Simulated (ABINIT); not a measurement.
## NaCoO2 (R-3m): changed settings of a GW run in ABINIT

What do changed inputs do to GW on NaCoO2 (R-3m)?

Method: PBEsol and many-body steps on it, plane waves, in ABINIT 10.8.3.

Report form: the programs' logs are mostly left out.

## Step 1: Set-up

Symmetry: R-3m, No. 166, trigonal system. Conventional cell: a = 2.881 Å, b = 2.881 Å, c = 15.440 Å, α = 90.00°, β = 90.00°, γ = 120.00°. Nearest to Na lie 6 O at 2.30 Å. Nearest to Co lie 6 O at 1.93 Å. Nearest to O lie 3 Co at 1.93 Å and 3 Na at 2.30 Å. Farther neighbours and most contacts between anions are not listed.

The cell and positions are those that the Materials Project relaxed with its own functionals (PBE, PBE+U or r2SCAN), kept fixed.

## Step 2: Screening, 4×4×4 mesh, 43 bands, screening to 114.3 eV

This step: ABINIT 10.8.3; RPA screening on PBEsol, plane waves, norm-conserving pseudopotentials.

The RPA dielectric matrix is built and inverted for each q.

File run.abi:

```
acell 3*1.0 Angstrom
rprim 
  1.440684582185 0.831779631315 5.146655142004
  -1.440684582185 0.831779631315 5.146655142004
  0.000000000000 -1.663559262711 5.146655141991
ntypat 3
znucl 11 27 8
natom 4
typat 1 2 3 3
xred 
  0.000000000000 0.000000000000 0.000000000000
  0.500000000000 0.500000000000 0.500000000000
  0.230592940000 0.230592940000 0.230592940000
  0.769407060000 0.769407060000 0.769407060000
pp_dirpath "pseudos"
pseudos "Na.upf, Co.upf, O.upf"
ecut 42
ngkpt 4 4 4
nshiftk 1
shiftk 0 0 0
kptopt 1
chksymbreak 0
istwfk *1
occopt 1
irdwfk 1
optdriver 3
nband 43
ecuteps 4.2
inclvkb 2
awtr 1
symchi 1
indata_prefix "in"
outdata_prefix "out"
tmpdata_prefix "tmp"
```

Started as:

```bash
OMP_NUM_THREADS=1 mpirun -n 4 abinit run.abi > log
```

Elapsed: 26 s, on 4 MPI ranks of AMD EPYC 9R45, shared host; peak memory 1.8 GiB; 1.7 min of CPU time.

This step gave:

- ε∞ with local fields, on this mesh, along the program's q direction: 10.24
- the same without local fields: 11.15
- plasma frequency: 37.63 eV
- plane waves in the screening matrix: 111

Local fields lower ε∞ by 8 %.

## Step 3: Base

The self-energy is evaluated for the states that the input lists, and the levels follow from it, in one-shot runs by the linearised quasiparticle equation.

This step: G0W0 on PBEsol, plane waves, norm-conserving pseudopotentials.

run.abi: that of step 2 with these lines changed.

```diff
@@ -25,8 +25,17 @@
 irdwfk 1
-optdriver 3
+optdriver 4
 nband 43
+gwcalctyp 0
+ecutsigx 42
+symsigma 1
+nkptgw 2
+kptgw 
+  0.5000000000 0.2500000000 0.2500000000
+  0.0000000000 0.0000000000 0.0000000000
+bdgw 
+  18 21
+  17 21
 ecuteps 4.2
-inclvkb 2
-awtr 1
-symchi 1
+irdscr 1
+ppmodel 1
 indata_prefix "in"
```

Run time: 5.5 s. Hardware: 4 MPI ranks; peak memory 1.6 GiB; 21 s of CPU time.

This step gave:

```yaml
g0w0_gap_on_the_points_computed: 1.722 eV
starting_gap_on_the_mesh: 0.7864 eV
k_of_the_valence_top: 0.5, 0.25, 0.25
k_of_the_conduction_bottom: 0.5, 0.25, 0.25
z_at_the_valence_top: 0.709
z_at_the_conduction_bottom: 0.73
least_direct_g0w0_gap_on_the_computed_points: 1.722 eV
```

The gap on the mesh goes from 0.79 eV to 1.72 eV, a correction of +0.94 eV.

## Step 4: Scissors in G

run.abi: that of step 3 with these lines changed.

```diff
@@ -40,2 +40,3 @@
 ppmodel 1
+mbpt_sciss 0.5 eV
 indata_prefix "in"
```

It took 5.5 s on 4 MPI ranks; peak memory 1.6 GiB.

This step gave:

| Item | Value |
| --- | --- |
| G0W0 gap on the points computed | 1.815 eV |
| starting gap on the mesh | 0.7864 eV |
| k of the valence top | 0.5, 0.25, 0.25 |
| k of the conduction bottom | 0.5, 0.25, 0.25 |
| Z at the valence top | 0.71 |
| Z at the conduction bottom | 0.732 |
| least direct G0W0 gap on the computed points | 1.815 eV |

## Step 5: The runs together

Times are wall times on 4 MPI ranks of AMD EPYC 9R45, shared host, good to a factor of about two. A run's time includes the screening step that it read.

| run | mesh | bands | screening cutoff (eV) | DFT gap (eV) | gap on the mesh (eV) | direct (eV) | ε∞ used | time |
| --- | --- | --- | --- | --- | --- | --- | --- | --- |
| base | 4×4×4 | 43 | 114.3 | 0.786 | 1.722 | 1.722 | 10.24 | 32 s |
| scissors in G | 4×4×4 | 43 | 114.3 | 0.786 | 1.815 | 1.815 | 10.24 | 32 s |

## Step 6: Results

| Quantity | Value |
| --- | --- |
| base | 1.722 eV |
| scissors in G | 1.815 eV |
| known limits | not at the basis limit; no spin polarisation; d states lean on the start; coarse k mesh |

In words: Scissors in G: +0.093 eV against base (keys changed: mbpt_sciss). Bands and cutoff are finite, so the gap is not at the basis limit. The miss can reach some tenths of an eV and take either sign; the mesh is an error of its own. In the G0W0 runs levels were corrected at 2 k points alone, so a gap called «on the mesh» is the least over those, and an edge elsewhere would be missed. The 4×4×4 mesh is coarse for this cell, which bears on the long-range parts of exchange and screening. The runs have no spin polarisation. For a closed low-spin shell that is the natural state; where a d or f shell is open it is a constraint, and the gap is then not the crystal's own. With d states at the gap, one-shot GW leans hard on its start.

[Paths, hosts, dates, memory and timing lines, banners, echoed tables and standing remarks are left out of the program output.]

[Logs are printed without paths, hosts, clocks, repeated set-up lines and the standing remarks that a program may print on its own settings, such as how far it seeks lower states.]

[Runs of the session that timed out or met a known fault of the program may be left out.]

[Hosts, paths, dates, database ids (printed as entryN), source tags and the programs' standing remarks are cut or masked in the printed files.]

[G0W0 gaps are taken among the corrected bands and points alone; a level outside them can change the order at an edge.]

[Where the unnamed code stands beside ABINIT at settings called matched, ABINIT's density can come from a denser mesh and the files from another edition; pairs whose starting gaps differed by over 0.03 eV were left out, so agreement reads better than it is.]
